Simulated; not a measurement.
## AlN (F-43m): V_N, q = +1

Aim: the structure, spin and electronic states of V_N in AlN (F-43m) with charge +1. The model is a cell of 64 host atoms with 1 N taken out.

Method: plane-wave PAW DFT, r2SCAN; relaxation and single points of a defect supercell at fixed charge in a uniform background.

## Step 1: The structure

The cell holds 63 atoms: 32 Al and 31 N. Its edges and angles: a = 8.739 Å, b = 8.739 Å, c = 8.739 Å, α = 90.0°, β = 90.0°, γ = 90.0°. It derives from AlN (space group F-43m). Nearest the centre at fractional (0.375, 0.375, 0.375): Al11 at 1.89 Å, Al18 at 1.89 Å, Al56 at 1.89 Å, Al33 at 1.89 Å, N30 at 3.09 Å, N22 at 3.09 Å, N5 at 3.09 Å, N6 at 3.09 Å. The cell carries charge +1.

Structure file:

```xyz
63
Lattice="8.7389 0.0000 0.0000 0.0000 0.0000 -8.7389 0.0000 8.7389 0.0000" Properties=species:S:1:pos:R:3 pbc="T T T"
Al    0.0000    0.0000    0.0000
Al    0.0000    2.1847   -2.1847
Al    2.1847    2.1847    0.0000
Al    2.1847    0.0000   -2.1847
N     1.0924    3.2771   -1.0924
N     1.0924    1.0924   -3.2771
N     3.2771    1.0924   -1.0924
Al    0.0000    4.3695    0.0000
Al    0.0000    6.5542   -2.1847
Al    2.1847    6.5542    0.0000
Al    2.1847    4.3695   -2.1847
N     1.0924    7.6466   -1.0924
N     1.0924    5.4618   -3.2771
N     3.2771    5.4618   -1.0924
N     3.2771    7.6466   -3.2771
Al    0.0000    0.0000   -4.3695
Al    0.0000    2.1847   -6.5542
Al    2.1847    2.1847   -4.3695
Al    2.1847    0.0000   -6.5542
N     1.0924    3.2771   -5.4618
N     1.0924    1.0924   -7.6466
N     3.2771    1.0924   -5.4618
N     3.2771    3.2771   -7.6466
Al    0.0000    4.3695   -4.3695
Al    0.0000    6.5542   -6.5542
Al    2.1847    6.5542   -4.3695
Al    2.1847    4.3695   -6.5542
N     1.0924    7.6466   -5.4618
N     1.0924    5.4618   -7.6466
N     3.2771    5.4618   -5.4618
N     3.2771    7.6466   -7.6466
Al    4.3695    0.0000    0.0000
Al    4.3695    2.1847   -2.1847
Al    6.5542    2.1847    0.0000
Al    6.5542    0.0000   -2.1847
N     5.4618    3.2771   -1.0924
N     5.4618    1.0924   -3.2771
N     7.6466    1.0924   -1.0924
N     7.6466    3.2771   -3.2771
Al    4.3695    4.3695    0.0000
Al    4.3695    6.5542   -2.1847
Al    6.5542    6.5542    0.0000
Al    6.5542    4.3695   -2.1847
N     5.4618    7.6466   -1.0924
N     5.4618    5.4618   -3.2771
N     7.6466    5.4618   -1.0924
N     7.6466    7.6466   -3.2771
Al    4.3695    0.0000   -4.3695
Al    4.3695    2.1847   -6.5542
Al    6.5542    2.1847   -4.3695
Al    6.5542    0.0000   -6.5542
N     5.4618    3.2771   -5.4618
N     5.4618    1.0924   -7.6466
N     7.6466    1.0924   -5.4618
N     7.6466    3.2771   -7.6466
Al    4.3695    4.3695   -4.3695
Al    4.3695    6.5542   -6.5542
Al    6.5542    6.5542   -4.3695
Al    6.5542    4.3695   -6.5542
N     5.4618    7.6466   -5.4618
N     5.4618    5.4618   -7.6466
N     7.6466    5.4618   -5.4618
N     7.6466    7.6466   -7.6466
```

The host's dielectric constants go in as inputs: 4.64 for the electrons alone, 8.51 with the ions, computed on the host (DFPT, PBEsol, on the r2SCAN cell), and a cell off the functional's own equilibrium shifts the ionic part.

The cell's shortest repeat is 8.7 Å.

## Step 2: Relaxing the atoms, r2SCAN

Each atom starts 0.05 Å or so off its site in a random direction: a symmetric start keeps its symmetry, and would miss off-centre moves and Jahn–Teller distortions. Forces are taken at one point at (¼, ¼, ¼). The cell holds 1 electron fewer than the neutral one, with a uniform background that keeps it neutral on the whole.

File qp1.relax/input.yaml:

```yaml
crystal:
  lattice:
    - [8.73891982, 0.0, 0.0]
    - [0.0, 0.0, -8.73891982]
    - [0.0, 8.73891982, 0.0]
  atoms:
    - { symbol: Al, position: [0.0, 0.0, 0.0] }
    - { symbol: Al, position: [0.0, 0.25, 0.25] }
    - { symbol: Al, position: [0.25, 0.0, 0.25] }
    - { symbol: Al, position: [0.25, 0.25, 0.0] }
    - { symbol: "N", position: [0.125, 0.125, 0.375] }
    - { symbol: "N", position: [0.125, 0.375, 0.125] }
    - { symbol: "N", position: [0.375, 0.125, 0.125] }
    - { symbol: Al, position: [0.0, 0.0, 0.5] }
    - { symbol: Al, position: [0.0, 0.25, 0.75] }
    - { symbol: Al, position: [0.25, 0.0, 0.75] }
    - { symbol: Al, position: [0.25, 0.25, 0.5] }
    - { symbol: "N", position: [0.125, 0.125, 0.875] }
    - { symbol: "N", position: [0.125, 0.375, 0.625] }
    - { symbol: "N", position: [0.375, 0.125, 0.625] }
    - { symbol: "N", position: [0.375, 0.375, 0.875] }
    - { symbol: Al, position: [0.0, 0.5, 0.0] }
    - { symbol: Al, position: [0.0, 0.75, 0.25] }
    - { symbol: Al, position: [0.25, 0.5, 0.25] }
    - { symbol: Al, position: [0.25, 0.75, 0.0] }
    - { symbol: "N", position: [0.125, 0.625, 0.375] }
    - { symbol: "N", position: [0.125, 0.875, 0.125] }
    - { symbol: "N", position: [0.375, 0.625, 0.125] }
    - { symbol: "N", position: [0.375, 0.875, 0.375] }
    - { symbol: Al, position: [0.0, 0.5, 0.5] }
    - { symbol: Al, position: [0.0, 0.75, 0.75] }
    - { symbol: Al, position: [0.25, 0.5, 0.75] }
    - { symbol: Al, position: [0.25, 0.75, 0.5] }
    - { symbol: "N", position: [0.125, 0.625, 0.875] }
    - { symbol: "N", position: [0.125, 0.875, 0.625] }
    - { symbol: "N", position: [0.375, 0.625, 0.625] }
    - { symbol: "N", position: [0.375, 0.875, 0.875] }
    - { symbol: Al, position: [0.5, 0.0, 0.0] }
    - { symbol: Al, position: [0.5, 0.25, 0.25] }
    - { symbol: Al, position: [0.75, 0.0, 0.25] }
    - { symbol: Al, position: [0.75, 0.25, 0.0] }
    - { symbol: "N", position: [0.625, 0.125, 0.375] }
    - { symbol: "N", position: [0.625, 0.375, 0.125] }
    - { symbol: "N", position: [0.875, 0.125, 0.125] }
    - { symbol: "N", position: [0.875, 0.375, 0.375] }
    - { symbol: Al, position: [0.5, 0.0, 0.5] }
    - { symbol: Al, position: [0.5, 0.25, 0.75] }
    - { symbol: Al, position: [0.75, 0.0, 0.75] }
    - { symbol: Al, position: [0.75, 0.25, 0.5] }
    - { symbol: "N", position: [0.625, 0.125, 0.875] }
    - { symbol: "N", position: [0.625, 0.375, 0.625] }
    - { symbol: "N", position: [0.875, 0.125, 0.625] }
    - { symbol: "N", position: [0.875, 0.375, 0.875] }
    - { symbol: Al, position: [0.5, 0.5, 0.0] }
    - { symbol: Al, position: [0.5, 0.75, 0.25] }
    - { symbol: Al, position: [0.75, 0.5, 0.25] }
    - { symbol: Al, position: [0.75, 0.75, 0.0] }
    - { symbol: "N", position: [0.625, 0.625, 0.375] }
    - { symbol: "N", position: [0.625, 0.875, 0.125] }
    - { symbol: "N", position: [0.875, 0.625, 0.125] }
    - { symbol: "N", position: [0.875, 0.875, 0.375] }
    - { symbol: Al, position: [0.5, 0.5, 0.5] }
    - { symbol: Al, position: [0.5, 0.75, 0.75] }
    - { symbol: Al, position: [0.75, 0.5, 0.75] }
    - { symbol: Al, position: [0.75, 0.75, 0.5] }
    - { symbol: "N", position: [0.625, 0.625, 0.875] }
    - { symbol: "N", position: [0.625, 0.875, 0.625] }
    - { symbol: "N", position: [0.875, 0.625, 0.625] }
    - { symbol: "N", position: [0.875, 0.875, 0.875] }
  host:
    repeats: [2, 2, 2]
    atoms:
      - { symbol: Al, position: [0.0, 0.0, 0.0] }
      - { symbol: Al, position: [0.0, 0.5, 0.5] }
      # ... 6 more atoms of the perfect host
total_charge: 1
basis:
  ecutwfc: 500
  xc_grid: 2
hamiltonian:
  xc: r2scan
  pseudopotentials: { kind: paw, paw: { folder: soft_1 } }
kpoints:
  mp_grid: { grid: [1, 1, 1], shift: [0.25, 0.25, 0.25] }
scf:
  occupations: { method: fixed }
  max_iter: 80
output:
  forces: true
  charged_corrections:
    epsilon: 4.64
    static_epsilon: 8.51
    defect_position: [0.375, 0.375, 0.375]
relax:
  f_tol: 0.02
  max_steps: 80
  random_displacement: { amplitude: 0.05, seed: 5784 }
checkpoint:
  write: "../qp1.relax.run"
  compress: false
  write_wavefunctions: true
  write_every: 100000
```

The run is started by

```
> dft run input.yaml --threads 4 --pin off --max-ram 7536MiB --backend cpu --events-out ev --progress --plain --runs-dir out
```

Numbers of over 12 decimals in the logs are rounded to 6 here.

The log of the run:

```text
[... repeated set-up lines and file paths are left out, and long positions are rounded to six places ...]
Engine: dft, aarch64-unknown-linux-gnu
Pseudopotentials: kind: paw
Pseudopotential: Al, paw, valence charge 3, recommended cutoff 500 eV (meta_gga), soft_1/Al.paw
Pseudopotential: N, paw, valence charge 5, recommended cutoff 500 eV (meta_gga), soft_1/N.paw
Functional definition: r2SCAN
  parameter k0 = 0.174
  parameter k1 = 0.065
  parameter a1 = 4.9479
  exchange = r2scan_x(k0 = k0, k1 = k1, a1 = a1)
  correlation = r2scan_c
Crystal: 63 atoms, lattice volume = 667.380 Å³
Basis set: ecut = 500 eV, 16879 PW (Γ), exchange–correlation on 128×128×128 points (8 copies of the dense FFT grid, shifted against one another)
Bands: 188, of which v1, the nominal top of the filled ones, is band 125 counted from 1 (124 counted from 0)
Symmetry: 1 space group operations
k-points: 1
Non-local potential: Al, projectors of the file, l = 0: 2, l = 1: 2, l = 2: 1
Non-local potential: N, projectors of the file, l = 0: 2, l = 1: 2, l = 2: 1
PAW form: soft (Blöchl's): semilocal exchange-correlation on the pseudo side does not see the compensation charge
PAW frozen core: Al, regenerated for the run's functional (the file was generated under x = pbe(κ = 0.804, μ = 0.219515), c = pbe(β = 0.066725))
PAW frozen core: N, regenerated for the run's functional (the file was generated under x = pbe(κ = 0.804, μ = 0.219515), c = pbe(β = 0.066725))
PAW one-centre angular grid: Al, 302 points (default); XC on 160 Gauss nodes
PAW one-centre angular grid: N, 302 points (default); XC on 160 Gauss nodes
Initial density: superposition of atomic densities (chi_scale 0.1, normalization cell, long waves kept (reshape's long-wave potential 0.20 eV rms))
Initial wavefunctions: pseudopotential atomic-orbital guess
Functional: x = r2scan, c = r2scan; τ floored in thin density (d = 2e-4 eV/Å³)
SCF iter   1: F=—  HF=-29362.960010 eV  |F-HF|=—  |Δ(HF+E_count)|=         —  Δρ=1.37e-1  dr2=1.57e2  dr2_τ=1.74e1  ethr=3.10e-3  ⟨swp⟩=5.0  Hψ=597  notcnv=0  defer=59
preconditioner: auto → Resta (q_TF=auto, 2.316 Å⁻¹)  ε∞=3.2  [insulator: Δε(μ)=3.800 eV  Ē_g=15.222 eV  n_scr=146 (ndim 8)  ℏωp=22.7 eV  f_vac=0.000  ε∞_Penn≈3.2]
SCF iter   2: F=—  HF=-29324.234458 eV  |F-HF|=—  |Δ(HF+E_count)|=    3.87e1  Δρ=4.68e-2  dr2=9.53e0  dr2_τ=3.64e0  ethr=3.10e-3  ⟨swp⟩=3.0  Hψ=369  notcnv=0  defer=60
SCF iter   3: F=—  HF=-29327.124032 eV  |F-HF|=—  |Δ(HF+E_count)|=    2.89e0  Δρ=2.44e-2  dr2=2.52e0  dr2_τ=1.34e-1  ethr=3.10e-3  ⟨swp⟩=3.0  Hψ=269  notcnv=0  defer=60
SCF iter   4: F=—  HF=-29327.470472 eV  |F-HF|=—  |Δ(HF+E_count)|=   3.46e-1  Δρ=2.42e-3  dr2=3.31e-2  dr2_τ=4.35e-3  ethr=1.01e-3  ⟨swp⟩=3.0  Hψ=259  notcnv=0  defer=60
SCF iter   5: F=—  HF=-29327.471049 eV  |F-HF|=—  |Δ(HF+E_count)|=   5.77e-4  Δρ=1.10e-3  dr2=7.67e-3  dr2_τ=1.27e-3  ethr=1.32e-5  ⟨swp⟩=2.0  Hψ=256  notcnv=0  defer=61
SCF iter   6: F=—  HF=-29327.470900 eV  |F-HF|=—  |Δ(HF+E_count)|=   1.49e-4  Δρ=2.36e-4  dr2=4.52e-4  dr2_τ=1.98e-5  ethr=3.07e-6  ⟨swp⟩=2.0  Hψ=255  notcnv=0  defer=61
SCF iter   7: F=—  HF=-29327.471016 eV  |F-HF|=—  |Δ(HF+E_count)|=   1.16e-4  Δρ=6.38e-5  dr2=2.54e-5  dr2_τ=2.75e-6  ethr=1.81e-7  ⟨swp⟩=2.0  Hψ=258  notcnv=0  defer=61
SCF iter   8: F=-29327.471015 eV  HF=-29327.471018 eV  |F-HF|=2.94e-6  |Δ(HF+E_count)|=   1.46e-6  Δρ=2.92e-5  dr2=5.64e-6  dr2_τ=7.40e-7  ethr=4.00e-9  ⟨swp⟩=4.0  Hψ=476  notcnv=0
SCF 1 converged in 8 iterations: F = -29327.471015 eV  dr2 = 5.64e-6
  greatest PAW one-centre occupation: 0.801 electrons in one spin orbital (limit 2), on the N atom at site 19 (counted from 0), in its partial waves of l = 0
relax step   1: F+E_penalty+E_count = -29327.47101495 eV  Δ(F+E_penalty+E_count) = +0.000e0 eV  max|allowed force component| = 1.789e0 eV/Å  Δτ_max = 0.0000 Å  (8 SCF iters, dr2 threshold 1.00e-5 eV, accepted)
[... the SCF cycles and remarks between the steps are left out from here to the last step ...]
relax step   2: F+E_penalty+E_count = -29328.76458159 eV  Δ(F+E_penalty+E_count) = -1.294e0 eV  max|allowed force component| = 1.070e0 eV/Å  Δτ_max = 0.0883 Å  (6 SCF iters, dr2 threshold 1.00e-4 eV, accepted)
relax step   3: F+E_penalty+E_count = -29329.33698414 eV  Δ(F+E_penalty+E_count) = -5.724e-1 eV  max|allowed force component| = 4.547e-2 eV/Å  Δτ_max = 0.0452 Å  (5 SCF iters, dr2 threshold 7.15e-5 eV, accepted)
relax step   4: F+E_penalty+E_count = -29329.33698918 eV  Δ(F+E_penalty+E_count) = -5.041e-6 eV  max|allowed force component| = 4.520e-2 eV/Å  Δτ_max = 0.0000 Å  (4 SCF iters, accepted)
SCF iter   1: F=—  HF=-29329.337955 eV  |F-HF|=—  |Δ(HF+E_count)|=         —  Δρ=2.89e-4  dr2=1.00e-3  dr2_τ=1.65e-3  ethr=4.74e-6  ⟨swp⟩=4.0  Hψ=366  notcnv=0  defer=60
SCF iter   2: F=—  HF=-29329.337759 eV  |F-HF|=—  |Δ(HF+E_count)|=   1.97e-4  Δρ=1.46e-4  dr2=2.13e-4  dr2_τ=3.18e-6  ethr=4.00e-7  ⟨swp⟩=2.0  Hψ=290  notcnv=0  defer=57
SCF iter   3: F=—  HF=-29329.337729 eV  |F-HF|=—  |Δ(HF+E_count)|=   2.97e-5  Δρ=3.90e-5  dr2=8.51e-6  dr2_τ=1.51e-6  ethr=8.52e-8  ⟨swp⟩=2.0  Hψ=225  notcnv=0  defer=57
SCF iter   4: F=—  HF=-29329.338204 eV  |F-HF|=—  |Δ(HF+E_count)|=   4.75e-4  Δρ=1.35e-5  dr2=1.26e-6  dr2_τ=1.45e-7  ethr=3.40e-9  ⟨swp⟩=2.0  Hψ=255  notcnv=0  defer=57
SCF iter   5: F=-29329.338204 eV  HF=-29329.338204 eV  |F-HF|=5.72e-9  |Δ(HF+E_count)|=   1.69e-7  Δρ=3.41e-6  dr2=8.86e-8  dr2_τ=7.05e-9  ethr=4.00e-11  ⟨swp⟩=3.0  Hψ=562  notcnv=0
SCF 5 converged in 5 iterations: F = -29329.338204 eV  dr2 = 8.86e-8
relax step   5: F+E_penalty+E_count = -29329.33820370 eV  Δ(F+E_penalty+E_count) = -1.215e-3 eV  max|allowed force component| = 1.414e-2 eV/Å  Δτ_max = 0.0055 Å  (5 SCF iters, accepted)
NSCF: frozen V_eff on 1 k-points
the band table was solved once a step of the walk had ended and its energy, with any forces and stress, was formed, with the checks that follow a solve (1116 applications of the Hamiltonian). They found nothing against the state; [...]
iter 1 solved again at ethr=3.57e-11 eV; its pass at ethr=3.10e-3 eV (dr2=8.92e-8 eV) is discarded
SCF iter   1: F=—  HF=-29329.338204 eV  |F-HF|=—  |Δ(HF+E_count)|=         —  Δρ=3.41e-6  dr2=8.86e-8  dr2_τ=7.06e-9  ethr=3.57e-11  ⟨swp⟩=1.0  Hψ=525  notcnv=0
SCF iter   2: F=-29329.338204 eV  HF=-29329.338204 eV  |F-HF|=7.92e-9  |Δ(HF+E_count)|=   1.36e-8  Δρ=2.04e-6  dr2=3.17e-8  dr2_τ=8.97e-10  ethr=3.54e-11  ⟨swp⟩=3.0  Hψ=434  notcnv=0
SCF 6 converged in 2 iterations: F = -29329.338204 eV  dr2 = 3.17e-8
NSCF: frozen V_eff on 1 k-points
the band table was solved once a step of the walk had ended and its energy, with any forces and stress, was formed, with the checks that follow a solve (783 applications of the Hamiltonian). They found nothing against the state; [...]
SCF converged after 2 iterations
Free energy (F): -29329.338204 eV
Harris-Foulkes:  -29329.338204 eV  (|F-HF|=7.92e-9)
Internal energy: -29329.338204 eV  (E = F + TS)
E sigma→0 (E₀):  -29329.338204 eV
Fermi energy:    7.195050 eV
--- Per-component energies (eV) ---
  E_band       = 333.838818
  E_kinetic    = 4892.456345
  E_local      = -6770.159281  (includes V_loc(G=0)·N_el)
  E_nonlocal   = 1359.791226
  E_hartree    = 2544.017385
  E_xc         = -3007.287431
  E_vxc        = -3667.388102  (∫ρ·V_xc dr)
  E_paw        = -19227.732680  (= ΣΔE_a)
  E_vpaw       = -764.155189  (= ΣTr[D̂ρ^β])
  E_aug_tail   = -0.000266  (compensation charges beyond the density's cutoff)
  E_vtau       = 195.258249  (kinetic-family band-sum trace: ∫τ·v_τ [+ j·A + Jᵃ·Aᵃ] dr)
  E_ewald      = -9117.583535
  E_core_change = -2.839968  (= ΣΔE_core)
  E_smearing   = -0.000000  (= −TS)
  E_closure    = -0.000000  (closes the sum)
  E_deformation_potential = 17.033716  (in the stress; not in F)
  Σ components = -29329.338204   (vs F -29329.338204, Δ=0.00e0)
--- Forces (eV/Å), atoms counted from 1 ---
  atom   1  Al    -0.00241137    -0.00429455    -0.00155887
  atom   2  Al     0.00041863    -0.00720718     0.00910453
  [... 2 atoms left out ...]
  atom   5  N      0.00751945    -0.00171613    -0.01057184
  atom   6  N      0.01059677     0.01044428    -0.00232649
  [... 4 atoms left out ...]
  atom  11  Al     0.00178486     0.00604035     0.00606949
  [... 1 atom left out ...]
  atom  13  N      0.00433328    -0.00993334    -0.00330056
  atom  14  N     -0.00027026    -0.01227198    -0.00705143
  [... 3 atoms left out ...]
  atom  18  Al    -0.00646323    -0.00636783    -0.00229426
  [... 3 atoms left out ...]
  atom  22  N      0.00202456     0.01275526     0.00512759
  [... 7 atoms left out ...]
  atom  30  N      0.00697475    -0.01393125     0.00738716
  [... 2 atoms left out ...]
  atom  33  Al     0.00994824    -0.01101361     0.01127100
  [... 22 atoms left out ...]
  atom  56  Al    -0.00929810     0.00360002     0.00684596
  [... 7 atoms left out ...]
  max |Σ_I F_I| component: 1.43e-2 eV/Å
--- Charged-cell corrections in eV (Makov–Payne, q = +1.000 e, ε = 8.510) ---
  F (periodic)     = -29329.338204  (uncorrected; the corrections below are reported, never added to it)
  E_corr1          = +0.274688  (monopole, q²α_M/2εL)
  F Makov-Payne    = -29329.063516  (F + E_corr1; no measured alignment; for a localised charge, not one spread in a band: unchecked)
  no potential alignment in this run, which stands beside a crystal: run the host's input off dft write-host-input, and read the two finished runs by dft place-levels (neither reads a slab, a wire or a sheet, whose cell leaves a vacuum)
--- Band table (eV) ---
  k-point 0: bands = ["-8.8873", "-8.3709", "-8.3707", "-8.2739", [... 180 left out ...] "18.1536", "18.2030", "18.2033", "18.4414"]
--- Relaxed structure (5 steps of the walk, 5 accepted, 0 SCFs on fresh bases) ---
  F+E_penalty+E_count = -29329.33820370 eV   max|allowed force component| = 1.414e-2 eV/Å
  atoms:
    - { symbol: Al, position: [-0.000537, 8.599625843675699e-5, -0.000473] }
    - { symbol: Al, position: [-0.001056, 0.250304, 0.249726] }
    [... 2 atoms left out ...]
    - { symbol: N, position: [0.125192, 0.125800, 0.374134] }
    - { symbol: N, position: [0.125198, 0.374702, 0.125266] }
    [... 4 atoms left out ...]
    - { symbol: Al, position: [0.245461, 0.246105, 0.503640] }
    [... 1 atom left out ...]
    - { symbol: N, position: [0.125233, 0.375620, 0.623810] }
    - { symbol: N, position: [0.375013, 0.125842, 0.623819] }
    [... 3 atoms left out ...]
    - { symbol: Al, position: [0.245571, 0.504180, 0.245572] }
    [... 3 atoms left out ...]
    - { symbol: N, position: [0.375017, 0.624383, 0.125237] }
    [... 7 atoms left out ...]
    - { symbol: N, position: [0.374208, 0.624322, 0.623750] }
    [... 2 atoms left out ...]
    - { symbol: Al, position: [0.503399, 0.246311, 0.245688] }
    [... 22 atoms left out ...]
    - { symbol: Al, position: [0.503803, 0.504417, 0.503768] }
    [... 7 atoms left out ...]
```

The job ended after 43 s (4 threads of Arm Neoverse V2, shared host; peak memory 1.3 GiB).

The steps of the relaxation:

```
step  energy less that of the first step (eV)  largest force component (eV/Å)
   1                                   0.0000                          1.7894
   2                                  -1.2936                          1.0697
   3                                  -1.8660                          0.0455
   4                                  -1.8660                          0.0452
   5                                  -1.8672                          0.0141
```

The atoms that moved most (Å, from the sites as typed, ahead of the random displacement, the mean shift of all atoms taken out):

```csv
atom,dx,dy,dz,length
Al56,0.037,0.037,-0.037,0.064
Al11,-0.036,0.035,0.036,0.062
Al18,-0.035,-0.035,-0.035,0.060
Al33,0.034,-0.034,0.034,0.059
N30,-0.003,-0.007,0.007,0.011
N45,-0.007,-0.007,0.003,0.011
N52,-0.007,-0.003,0.007,0.011
N36,-0.007,0.004,-0.006,0.010
```

The largest force component ends at 0.0141 eV/Å, within the tolerance of 0.02 eV/Å. The energy fell by 1.87 eV, counted from the randomly displaced start.

Neighbours of the ideal centre at the end:

| atom | distance (Å) |
| --- | --- |
| Al33 | 1.950 |
| Al56 | 1.953 |
| Al11 | 1.953 |
| Al18 | 1.958 |
| N45 | 3.074 |
| N36 | 3.076 |
| N14 | 3.077 |
| N52 | 3.078 |
| N30 | 3.078 |
| N37 | 3.080 |
| N13 | 3.081 |
| N7 | 3.083 |
| N5 | 3.084 |
| N20 | 3.084 |
| N22 | 3.084 |
| N6 | 3.087 |

[end of part 1 of 2]

[Logs are printed without paths, hosts, clocks, repeated set-up lines and the standing remarks that a program may print on its own settings, such as how far it seeks lower states.]

[Hosts, paths, dates, database ids (printed as entryN), source tags and the programs' standing remarks are cut or masked in the printed files.]

[A defect's name tells the site on which it was built; relaxed atoms can leave that site.]

[For some hosts the program warned that the k-mesh of the response run may be too coarse for force constants and the static dielectric constant; such warnings are not shown here.]
